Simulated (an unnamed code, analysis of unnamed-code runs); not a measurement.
# A hop of O in AlBO3 (R-3c), charge 0, part 3 of 4

Aim: the barrier of one jump in AlBO3 (R-3c) at charge 0: V_O hop (2.7 Å). The model is a cell of 80 host atoms with 1 O taken out; O is the atom that moves.

unnamed code; plane-wave PAW DFT, PBEsol; nudged elastic band between two relaxed defect structures.

So far: Starting point; Relaxation of the start point, charge 0; Relaxation of the end point, charge 0.

**4. Nudged elastic band, charge 0**

5 movable images are laid between the ends on a pair-potential path, which keeps atoms from colliding in the first guess. Each image feels the true force across the path and a spring force along it. The highest image is set to climb to the top of the path.

This step: plane-wave PAW DFT, PBEsol; nudged elastic band between two relaxed defect structures.

Input file q0.neb/input.yaml:

```yaml
crystal:
  lattice:
    - [4.47530425, 2.58381811, 9.15826506]
    - [-4.47530425, 2.58381811, 9.15826506]
    - [0.0, -5.16763623, 9.15826506]
  atoms:
    - { symbol: Al, position: [-0.00029563, 0.0001853, 0.0002945] }
    - { symbol: Al, position: [0.25019407, 0.25039323, 0.24911967] }
    - { symbol: B, position: [0.12463646, 0.12440967, 0.1258252] }
    - { symbol: B, position: [0.37471332, 0.37521566, 0.37533337] }
    - { symbol: O, position: [0.1248702, 0.47091501, 0.27910182] }
    - { symbol: O, position: [0.47032706, 0.27963966, 0.12460711] }
    - { symbol: O, position: [0.22034904, 0.37531981, 0.02875683] }
    - { symbol: O, position: [0.37499065, 0.02928679, 0.22006558] }
    - { symbol: O, position: [0.02963055, 0.2206344, 0.37483983] }
    - { symbol: O, position: [0.27953234, 0.12526182, 0.47023191] }
    - { symbol: Al, position: [-5.611e-05, 8.953e-05, 0.50004466] }
    - { symbol: Al, position: [0.24981617, 0.25000174, 0.74996934] }
    - { symbol: B, position: [0.12487664, 0.12528696, 0.62470875] }
    - { symbol: B, position: [0.37494228, 0.37483413, 0.87393652] }
    - { symbol: O, position: [0.12495629, 0.4699139, 0.77985876] }
    - { symbol: O, position: [0.4713074, 0.28192045, 0.62102127] }
    - { symbol: O, position: [0.22015336, 0.37516553, 0.52941227] }
    - { symbol: O, position: [0.37487813, 0.02977174, 0.7205059] }
    - { symbol: O, position: [0.0294976, 0.22063244, 0.87475837] }
    - { symbol: O, position: [0.27955184, 0.12316598, 0.97162197] }
    - { symbol: Al, position: [-0.00154675, 0.50021356, 0.00077772] }
    - { symbol: Al, position: [0.25131317, 0.74929257, 0.24983461] }
    - { symbol: B, position: [0.12487598, 0.62528436, 0.12472668] }
    - { symbol: B, position: [0.37471764, 0.87604135, 0.37520167] }
    - { symbol: O, position: [0.12484062, 0.9702178, 0.28016041] }
    - { symbol: O, position: [0.47371528, 0.7697724, 0.13041338] }
    - { symbol: O, position: [0.2205179, 0.87483639, 0.02957809] }
    - { symbol: O, position: [0.37614915, 0.52886746, 0.22067745] }
    - { symbol: O, position: [0.02945697, 0.7212331, 0.37474884] }
    - { symbol: O, position: [0.2796537, 0.62484984, 0.47034449] }
    - { symbol: Al, position: [-0.00039614, 0.50087762, 0.49967286] }
    - { symbol: Al, position: [0.2500928, 0.74973848, 0.7498465] }
    - { symbol: B, position: [0.12517546, 0.62424762, 0.62567545] }
    - { symbol: B, position: [0.37468471, 0.87511478, 0.8749749] }
    - { symbol: O, position: [0.12488432, 0.97080118, 0.77920316] }
    - { symbol: O, position: [0.4705078, 0.77968331, 0.6252155] }
    - { symbol: O, position: [0.22025214, 0.87530505, 0.52942803] }
    - { symbol: O, position: [0.37528455, 0.52952089, 0.71943345] }
    - { symbol: O, position: [0.02924565, 0.7204886, 0.87519076] }
    - { symbol: O, position: [0.27929062, 0.62514821, 0.97039253] }
    - { symbol: Al, position: [0.50146588, -0.0040561, 0.00132419] }
    - { symbol: Al, position: [0.74812149, 0.25528945, 0.24619501] }
    - { symbol: B, position: [0.62488499, 0.12530309, 0.12475304] }
    - { symbol: B, position: [0.87507687, 0.37472143, 0.37483422] }
    - { symbol: O, position: [0.97013539, 0.27971237, 0.12525675] }
    - { symbol: O, position: [0.71997025, 0.37403546, 0.0277008] }
    - { symbol: O, position: [0.8745431, 0.03054185, 0.22054827] }
    - { symbol: O, position: [0.52966736, 0.22164063, 0.3746131] }
    - { symbol: O, position: [0.77843878, 0.12907987, 0.46815007] }
    - { symbol: Al, position: [0.50059776, -0.00028007, 0.50017719] }
    - { symbol: Al, position: [0.74918307, 0.24987277, 0.75032778] }
    - { symbol: B, position: [0.62487908, 0.12677605, 0.62330874] }
    - { symbol: B, position: [0.87503078, 0.37486969, 0.87404131] }
    - { symbol: O, position: [0.62471675, 0.47064038, 0.77883433] }
    - { symbol: O, position: [0.97024053, 0.279764, 0.62474157] }
    - { symbol: O, position: [0.72013418, 0.37543553, 0.52839515] }
    - { symbol: O, position: [0.8748737, 0.02955362, 0.72028271] }
    - { symbol: O, position: [0.52906715, 0.22001, 0.87455289] }
    - { symbol: O, position: [0.7792743, 0.12479912, 0.97036414] }
    - { symbol: Al, position: [0.49960442, 0.50038661, -0.00063584] }
    - { symbol: Al, position: [0.75015605, 0.75066943, 0.24965223] }
    - { symbol: B, position: [0.62486505, 0.60741728, 0.14276179] }
    - { symbol: B, position: [0.87486168, 0.87604086, 0.37523928] }
    - { symbol: O, position: [0.62505109, 0.97118301, 0.27939429] }
    - { symbol: O, position: [0.97047031, 0.77963107, 0.12482914] }
    - { symbol: O, position: [0.72088811, 0.87513965, 0.02934064] }
    - { symbol: O, position: [0.87363795, 0.52936155, 0.22118205] }
    - { symbol: O, position: [0.52977405, 0.72238568, 0.37600694] }
    - { symbol: O, position: [0.77944765, 0.62542012, 0.47036466] }
    - { symbol: Al, position: [0.50171045, 0.50387392, 0.49464085] }
    - { symbol: Al, position: [0.74829951, 0.74867507, 0.7541725] }
    - { symbol: B, position: [0.62489347, 0.62527194, 0.62470091] }
    - { symbol: B, position: [0.87507684, 0.87507803, 0.8749198] }
    - { symbol: O, position: [0.62488779, 0.97166666, 0.77838244] }
    - { symbol: O, position: [0.97023826, 0.7784277, 0.62695411] }
    - { symbol: O, position: [0.72072871, 0.87547454, 0.53005295] }
    - { symbol: O, position: [0.87477699, 0.52998189, 0.72077754] }
    - { symbol: O, position: [0.52887241, 0.72068337, 0.87491978] }
    - { symbol: O, position: [0.77601519, 0.61965192, 0.98040833] }
basis:
  ecutwfc: 420
  xc_grid: 2
hamiltonian:
  xc: pbesol
kpoints:
  mp_grid: { grid: [1, 1, 1], shift: [0.25, 0.25, 0.25] }
scf:
  occupations: { method: fixed }
  max_iter: 150
output:
  forces: true
neb:
  images: 5
  f_tol: 0.04
  climbing: true
  initial_path: idpp
  max_iterations: 45
  order_check: true
  final_atoms:
    - { symbol: Al, position: [-0.00011672, 0.00032228, -0.00011438] }
    - { symbol: Al, position: [0.2501137, 0.2491601, 0.25035553] }
[... 1 atom line left out ...]
    - { symbol: B, position: [0.37494264, 0.37532487, 0.37497092] }
[... 7 atom lines left out ...]
    - { symbol: Al, position: [0.25504359, 0.24617341, 0.74835423] }
[... 3 atom lines left out ...]
    - { symbol: O, position: [0.62454529, 0.47035716, 0.27987308] }
[... 11 atom lines left out ...]
    - { symbol: O, position: [0.37492323, 0.52941325, 0.22038548] }
[... 1 atom line left out ...]
    - { symbol: O, position: [0.28156983, 0.62103143, 0.47153856] }
[... 11 atom lines left out ...]
    - { symbol: Al, position: [0.74900776, 0.24979076, 0.25156546] }
[... 5 atom lines left out ...]
    - { symbol: O, position: [0.52858575, 0.22064714, 0.37640182] }
    - { symbol: O, position: [0.76946145, 0.13039647, 0.47392091] }
[... 2 atom lines left out ...]
    - { symbol: B, position: [0.60709257, 0.14266808, 0.62509231] }
[... 3 atom lines left out ...]
    - { symbol: O, position: [0.72207605, 0.37601692, 0.52998263] }
[... 5 atom lines left out ...]
    - { symbol: B, position: [0.62393881, 0.62566344, 0.12539503] }
[... 7 atom lines left out ...]
    - { symbol: Al, position: [0.50357767, 0.49465741, 0.50190878] }
[... 8 atom lines left out ...]
    - { symbol: O, position: [0.7781301, 0.62691561, 0.97046117] }
```

Run with:

```sh
$ dft run input.yaml --threads 4 --pin off --max-ram 14131MiB --backend cpu --events-out ev --progress --plain --runs-dir out
```

Numbers of over 12 decimals in the logs are rounded to 6 here.

Log:

```text
[...]
Warning: neb: disabling space-group detection — the band's intermediate images generally break the endpoint symmetry, so the full k-mesh is solved, and no spatial operation symmetrises the density, except that a semilocal band can use its path's symmetry [...]
[...]
parallel-image band execution: 4 concurrent image workers
NEB image 0
Crystal: 79 atoms, lattice volume = 635.403 Å³
Basis set: ecut = 420 eV, 12439 PW (Γ), exchange–correlation on 144×144×144 points (8 copies of the dense FFT grid, shifted against one another)
Bands: 268, of which v1, the nominal top of the filled ones, is band 189 counted from 1 (188 counted from 0)
Symmetry: 1 space group operations
k-points: 1
[...]
SCF iter   1: F=—  HF=-37290.774412 eV  |F-HF|=—  |Δ(HF+E_count)|=         —  Δρ=1.42e-2  dr2=9.61e-1  ethr=1.77e-3  ⟨swp⟩=5.0  Hψ=848  notcnv=0  defer=76
[...]
SCF iter   8: F=-37290.471868 eV  HF=-37290.471868 eV  |F-HF|=2.51e-8  |Δ(HF+E_count)|=   1.52e-8  Δρ=2.98e-6  dr2=3.66e-8  ethr=2.65e-11  ⟨swp⟩=4.0  Hψ=779  notcnv=0
SCF 1 converged in 8 iterations: F = -37290.471868 eV  dr2 = 3.66e-8
[...]
NSCF: frozen V_eff on 1 k-points
NEB image 6
SCF iter   1: F=—  HF=-37290.774394 eV  |F-HF|=—  |Δ(HF+E_count)|=         —  Δρ=1.41e-2  dr2=9.61e-1  ethr=1.77e-3  ⟨swp⟩=5.0  Hψ=848  notcnv=0  defer=76
[...]
SCF iter   8: F=-37290.471910 eV  HF=-37290.471910 eV  |F-HF|=2.51e-8  |Δ(HF+E_count)|=   1.58e-8  Δρ=2.99e-6  dr2=3.68e-8  ethr=2.65e-11  ⟨swp⟩=4.0  Hψ=779  notcnv=0
SCF 2 converged in 8 iterations: F = -37290.471910 eV  dr2 = 3.68e-8
[...]
NEB end point (image 0): max|allowed force component| = 9.267e-3 eV/Å (the criterion of neb.relax_end_points is 1.000e-2)
NEB end point (image 6): max|allowed force component| = 8.554e-3 eV/Å (the criterion of neb.relax_end_points is 1.000e-2)
NEB image 1
SCF iter   1: F=—  HF=-37289.417747 eV  |F-HF|=—  |Δ(HF+E_count)|=         —  Δρ=1.45e-2  dr2=1.13e0  ethr=1.77e-3  ⟨swp⟩=5.0  Hψ=857  notcnv=0  defer=76
[...]
SCF iter   8: F=-37289.057113 eV  HF=-37289.057113 eV  |F-HF|=4.03e-8  |Δ(HF+E_count)|=   1.20e-7  Δρ=4.32e-6  dr2=8.48e-8  ethr=2.65e-11  ⟨swp⟩=4.0  Hψ=793  notcnv=0
SCF 3 converged in 8 iterations: F = -37289.057113 eV  dr2 = 8.48e-8
NEB image 2
SCF iter   1: F=—  HF=-37286.565937 eV  |F-HF|=—  |Δ(HF+E_count)|=         —  Δρ=1.54e-2  dr2=1.57e0  ethr=1.77e-3  ⟨swp⟩=5.0  Hψ=843  notcnv=0  defer=77
[...]
SCF iter   9: F=-37286.073035 eV  HF=-37286.073035 eV  |F-HF|=1.14e-9  |Δ(HF+E_count)|=   2.55e-9  Δρ=1.80e-6  dr2=1.79e-8  ethr=2.65e-11  ⟨swp⟩=4.0  Hψ=745  notcnv=0
SCF 4 converged in 9 iterations: F = -37286.073035 eV  dr2 = 1.79e-8
NEB image 3
SCF iter   1: F=—  HF=-37284.785960 eV  |F-HF|=—  |Δ(HF+E_count)|=         —  Δρ=1.60e-2  dr2=1.63e0  ethr=1.77e-3  ⟨swp⟩=5.0  Hψ=844  notcnv=0  defer=76
[...]
SCF iter  10: F=-37284.274710 eV  HF=-37284.274710 eV  |F-HF|=1.09e-9  |Δ(HF+E_count)|=   4.19e-9  Δρ=1.42e-6  dr2=1.06e-8  ethr=2.65e-11  ⟨swp⟩=4.0  Hψ=608  notcnv=0
SCF 5 converged in 10 iterations: F = -37284.274710 eV  dr2 = 1.06e-8
NEB image 4
SCF iter   1: F=—  HF=-37285.971907 eV  |F-HF|=—  |Δ(HF+E_count)|=         —  Δρ=1.54e-2  dr2=1.52e0  ethr=1.77e-3  ⟨swp⟩=5.0  Hψ=843  notcnv=0  defer=77
[...]
SCF iter   9: F=-37285.493174 eV  HF=-37285.493174 eV  |F-HF|=1.76e-9  |Δ(HF+E_count)|=   5.94e-8  Δρ=2.75e-6  dr2=3.40e-8  ethr=2.65e-11  ⟨swp⟩=5.0  Hψ=781  notcnv=0
SCF 6 converged in 9 iterations: F = -37285.493174 eV  dr2 = 3.40e-8
NEB image 5
SCF iter   1: F=—  HF=-37288.870012 eV  |F-HF|=—  |Δ(HF+E_count)|=         —  Δρ=1.45e-2  dr2=1.15e0  ethr=1.77e-3  ⟨swp⟩=5.0  Hψ=842  notcnv=0  defer=77
[...]
SCF iter   9: F=-37288.500999 eV  HF=-37288.500999 eV  |F-HF|=1.06e-9  |Δ(HF+E_count)|=  2.33e-10  Δρ=1.18e-6  dr2=6.88e-9  ethr=2.65e-11  ⟨swp⟩=4.0  Hψ=651  notcnv=0
SCF 7 converged in 9 iterations: F = -37288.500999 eV  dr2 = 6.88e-9
NEB iter   1: max|band force component| = 4.793e0 eV/Å  barrier→ = 6.1972 eV  barrier← = 6.1972 eV  Δτ_max = 0.1641 Å  (61 SCF iters)
NEB image 1
[...]
iter 1 solved again at ethr=3.10e-5 eV; its pass at ethr=3.10e-3 eV (dr2=1.17e-1 eV) is discarded
[...]
SCF iter   8: F=-37289.597095 eV  HF=-37289.597095 eV  |F-HF|=6.60e-9  |Δ(HF+E_count)|=   7.23e-9  Δρ=1.73e-6  dr2=1.31e-8  ethr=2.65e-11  ⟨swp⟩=4.0  Hψ=682  notcnv=0
SCF 8 converged in 8 iterations: F = -37289.597095 eV  dr2 = 1.31e-8
NEB image 2
[...]
SCF iter   8: F=-37287.306844 eV  HF=-37287.306844 eV  |F-HF|=1.47e-8  |Δ(HF+E_count)|=   7.66e-8  Δρ=3.94e-6  dr2=6.48e-8  ethr=2.65e-11  ⟨swp⟩=5.0  Hψ=789  notcnv=0
SCF 9 converged in 8 iterations: F = -37287.306844 eV  dr2 = 6.48e-8
NEB image 3
[...]
SCF iter   9: F=-37285.308394 eV  HF=-37285.308394 eV  |F-HF|=1.41e-8  |Δ(HF+E_count)|=   2.07e-8  Δρ=2.29e-6  dr2=2.85e-8  ethr=2.65e-11  ⟨swp⟩=4.0  Hψ=714  notcnv=0
SCF 10 converged in 9 iterations: F = -37285.308394 eV  dr2 = 2.85e-8
NEB image 4
[...]
SCF iter   8: F=-37286.287776 eV  HF=-37286.287776 eV  |F-HF|=3.72e-9  |Δ(HF+E_count)|=   2.32e-7  Δρ=3.64e-6  dr2=5.41e-8  ethr=2.65e-11  ⟨swp⟩=3.0  Hψ=894  notcnv=0
SCF 11 converged in 8 iterations: F = -37286.287776 eV  dr2 = 5.41e-8
NEB image 5
[...]
SCF iter   7: F=-37289.133937 eV  HF=-37289.133937 eV  |F-HF|=1.85e-9  |Δ(HF+E_count)|=   1.28e-6  Δρ=4.82e-6  dr2=9.97e-8  ethr=2.65e-11  ⟨swp⟩=3.0  Hψ=987  notcnv=0
SCF 12 converged in 7 iterations: F = -37289.133937 eV  dr2 = 9.97e-8
NEB iter   2: max|band force component| = 2.423e0 eV/Å  barrier→ = 5.1635 eV  barrier← = 5.1635 eV  Δτ_max = 0.1311 Å  (40 SCF iters)
NEB image 1
[...]
SCF iter   8: F=-37289.785424 eV  HF=-37289.785424 eV  |F-HF|=1.10e-8  |Δ(HF+E_count)|=   9.24e-9  Δρ=2.01e-6  dr2=1.85e-8  ethr=2.65e-11  ⟨swp⟩=4.0  Hψ=715  notcnv=0
SCF 13 converged in 8 iterations: F = -37289.785424 eV  dr2 = 1.85e-8
NEB image 2
[...]
SCF iter   8: F=-37288.013091 eV  HF=-37288.013091 eV  |F-HF|=4.99e-8  |Δ(HF+E_count)|=   3.33e-9  Δρ=4.35e-6  dr2=8.70e-8  ethr=2.65e-11  ⟨swp⟩=5.0  Hψ=782  notcnv=0
SCF 14 converged in 8 iterations: F = -37288.013091 eV  dr2 = 8.70e-8
NEB image 3
[...]
SCF iter   9: F=-37285.712748 eV  HF=-37285.712748 eV  |F-HF|=8.88e-9  |Δ(HF+E_count)|=   4.19e-9  Δρ=1.85e-6  dr2=1.54e-8  ethr=2.65e-11  ⟨swp⟩=4.0  Hψ=650  notcnv=0
[...]
SCF 149 converged in 8 iterations: F = -37290.388512 eV  dr2 = 4.94e-8
NEB iter  22: max|band force component| = 2.668e-2 eV/Å  barrier→ = 4.7641 eV  barrier← = 4.7642 eV  CI = image 3  CI's point: of a kind that is not told: the force calls were inconclusive, a negative curvature could not be distinguished from the path's own, the only one lies far off the path, or fixed occupations may fill a level only in part  Δτ_max = 0.0000 Å  (372 SCF iters)
SCF converged after 6 iterations
Free energy (F): -37285.707736 eV
[...]
Internal energy: -37285.707736 eV  (E = F + TS)
E sigma→0 (E₀):  -37285.707736 eV
Fermi energy:    9.902570 eV
[...]
--- Forces (eV/Å), atoms counted from 1 ---
  atom   1  Al    -0.00051321     0.00192954     0.00021772
  atom   2  Al    -0.00191752     0.00055755     0.00037510
  [... 1 atom left out ...]
  atom   4  B     -0.00718715    -0.00171065    -0.02669404
  [... 11 atoms left out ...]
  atom  16  O      0.00483931     0.00065961     0.01189098
  [... 13 atoms left out ...]
  atom  30  O     -0.00226507    -0.00146620    -0.00002287
  [... 11 atoms left out ...]
  atom  42  Al     0.00345507    -0.00379460    -0.00132220
  [... 5 atoms left out ...]
  atom  48  O      0.00012157     0.00237958     0.00333316
  atom  49  O     -0.00558784     0.00280990    -0.00244083
  [... 2 atoms left out ...]
  atom  52  B      0.01138261    -0.00554268     0.00328151
  [... 3 atoms left out ...]
  atom  56  O      0.00118620    -0.00078332     0.00385710
  [... 5 atoms left out ...]
  atom  62  B     -0.00161339     0.00458019     0.00343238
  [... 7 atoms left out ...]
  atom  70  Al     0.00320469     0.00885395    -0.00545906
  [... 9 atoms left out ...]
  max |Σ_I F_I| component: 7.43e-5 eV/Å
--- Band table (eV) ---
[...]
this run last wrote the band of iteration 22 to <dir>
--- NEB band (7 images, 22 band iterations, 1087 SCF iterations) ---
  forward barrier  = 4.764132 eV
  backward barrier = 4.764174 eV
  climbing image's point = of a kind that is not told: the force calls were inconclusive, a negative curvature could not be distinguished from the path's own, the only one lies far off the path, or fixed occupations may fill a level only in part (lowest [...]
  energies are F+E_penalty+E_count in eV, relative to image 0
  image     s (Å)  Δ vs image 0  max|band force component| (eV/Å)
      0    0.0000      0.000000                                 —
      1    0.5856      0.809470                          6.730e-3
      2    1.1714      3.107782                          1.688e-2
  *   3    1.7573      4.764132                          2.668e-2
      4    2.3052      3.575567                          2.126e-2
      5    2.8531      0.947497                          6.574e-3
      6    3.4010     -0.000042                                 —
  climbing-image geometry (image 3):
  cell:  # Å, volume = 635.4026 Å³
    - [4.47530425, 2.58381811, 9.15826506]
    - [-4.47530425, 2.58381811, 9.15826506]
    - [0.0, -5.16763623, 9.15826506]
  atoms:
    - { symbol: Al, position: [-0.001300, -0.002745, 0.002325] }
    - { symbol: Al, position: [0.248921, 0.252878, 0.249849] }
    - { symbol: B, position: [0.120088, 0.127815, 0.126422] }
    - { symbol: B, position: [0.404824, 0.374143, 0.388663] }
    - { symbol: O, position: [0.126696, 0.470188, 0.279971] }
    - { symbol: O, position: [0.469465, 0.279030, 0.121113] }
    - { symbol: O, position: [0.218601, 0.377968, 0.028075] }
    - { symbol: O, position: [0.371805, 0.035105, 0.217773] }
    - { symbol: O, position: [0.027742, 0.222307, 0.375288] }
    - { symbol: O, position: [0.277393, 0.124538, 0.470968] }
    - { symbol: Al, position: [0.003460, -0.003303, 0.501496] }
    - { symbol: Al, position: [0.239199, 0.243543, 0.757334] }
    - { symbol: B, position: [0.124505, 0.124188, 0.625409] }
    - { symbol: B, position: [0.372000, 0.377659, 0.872931] }
    - { symbol: O, position: [0.130163, 0.467586, 0.779036] }
    - { symbol: O, position: [0.536515, 0.372605, 0.428130] }
    - { symbol: O, position: [0.231932, 0.373512, 0.534425] }
    - { symbol: O, position: [0.372826, 0.026480, 0.721771] }
    - { symbol: O, position: [0.025227, 0.217154, 0.879391] }
    - { symbol: O, position: [0.275674, 0.127731, 0.969643] }
    - { symbol: Al, position: [-0.002432, 0.501520, 0.000190] }
    - { symbol: Al, position: [0.251794, 0.748593, 0.250566] }
    - { symbol: B, position: [0.126023, 0.624319, 0.126012] }
    - { symbol: B, position: [0.372975, 0.883430, 0.372966] }
    - { symbol: O, position: [0.124746, 0.972548, 0.278238] }
    - { symbol: O, position: [0.470053, 0.783439, 0.123662] }
    - { symbol: O, position: [0.220599, 0.872941, 0.030690] }
    - { symbol: O, position: [0.382853, 0.528295, 0.225394] }
    - { symbol: O, position: [0.031907, 0.716925, 0.377200] }
    - { symbol: O, position: [0.272701, 0.641073, 0.471451] }
    - { symbol: Al, position: [0.010394, 0.494604, 0.499989] }
    - { symbol: Al, position: [0.249891, 0.751336, 0.751256] }
    - { symbol: B, position: [0.123192, 0.626047, 0.627143] }
    - { symbol: B, position: [0.374555, 0.871899, 0.875895] }
    - { symbol: O, position: [0.123900, 0.970056, 0.780593] }
    - { symbol: O, position: [0.471687, 0.777996, 0.625382] }
    - { symbol: O, position: [0.220724, 0.879120, 0.529068] }
    - { symbol: O, position: [0.373825, 0.532332, 0.718201] }
    - { symbol: O, position: [0.028611, 0.721877, 0.874989] }
    - { symbol: O, position: [0.279917, 0.624621, 0.971789] }
    - { symbol: Al, position: [0.498029, 0.003876, -0.001903] }
    - { symbol: Al, position: [0.743705, 0.242244, 0.258556] }
    - { symbol: B, position: [0.623683, 0.124866, 0.124818] }
    - { symbol: B, position: [0.873248, 0.375582, 0.375393] }
    - { symbol: O, position: [0.963754, 0.282205, 0.127831] }
    - { symbol: O, position: [0.719007, 0.372929, 0.033014] }
    - { symbol: O, position: [0.877630, 0.024065, 0.222032] }
    - { symbol: O, position: [0.534691, 0.206719, 0.365966] }
    - { symbol: O, position: [0.790104, 0.110795, 0.472966] }
    - { symbol: Al, position: [0.498764, -0.000123, 0.497651] }
    - { symbol: Al, position: [0.749009, 0.252072, 0.749315] }
    - { symbol: B, position: [0.630659, 0.118491, 0.615915] }
    - { symbol: B, position: [0.871645, 0.372967, 0.878544] }
    - { symbol: O, position: [0.624669, 0.469728, 0.780973] }
    - { symbol: O, position: [0.971394, 0.279671, 0.625534] }
    - { symbol: O, position: [0.717165, 0.377862, 0.528013] }
    - { symbol: O, position: [0.874357, 0.031100, 0.720032] }
    - { symbol: O, position: [0.526399, 0.223748, 0.866904] }
    - { symbol: O, position: [0.778657, 0.124820, 0.970492] }
    - { symbol: Al, position: [0.496790, 0.497066, 0.009723] }
    - { symbol: Al, position: [0.751644, 0.751138, 0.249308] }
    - { symbol: B, position: [0.622734, 0.628786, 0.124660] }
    - { symbol: B, position: [0.876423, 0.870333, 0.376915] }
    - { symbol: O, position: [0.624961, 0.968922, 0.277547] }
    - { symbol: O, position: [0.971014, 0.778003, 0.125600] }
    - { symbol: O, position: [0.719316, 0.877576, 0.028030] }
    - { symbol: O, position: [0.870255, 0.530398, 0.221053] }
    - { symbol: O, position: [0.529070, 0.730152, 0.372106] }
    - { symbol: O, position: [0.781816, 0.622909, 0.471266] }
    - { symbol: Al, position: [0.497181, 0.523027, 0.490820] }
    - { symbol: Al, position: [0.749092, 0.747312, 0.749455] }
    - { symbol: B, position: [0.627342, 0.623591, 0.625882] }
    - { symbol: B, position: [0.874000, 0.876796, 0.874442] }
    - { symbol: O, position: [0.618184, 0.975783, 0.778045] }
    - { symbol: O, position: [0.966560, 0.777352, 0.630888] }
    - { symbol: O, position: [0.721580, 0.870487, 0.530860] }
    - { symbol: O, position: [0.876790, 0.525511, 0.723149] }
    - { symbol: O, position: [0.529443, 0.718728, 0.876200] }
    - { symbol: O, position: [0.776124, 0.628041, 0.971166] }
```

Elapsed: 18 min, on 4 threads of Arm Neoverse V2, shared host; peak memory 4.1 GiB.

[end of part 3 of 4]

[Logs are printed without paths, hosts, clocks, repeated set-up lines and the standing remarks that a program may print on its own settings, such as how far it seeks lower states.]

[Hosts, paths, dates, database ids (printed as entryN), source tags and the programs' standing remarks are cut or masked in the printed files.]
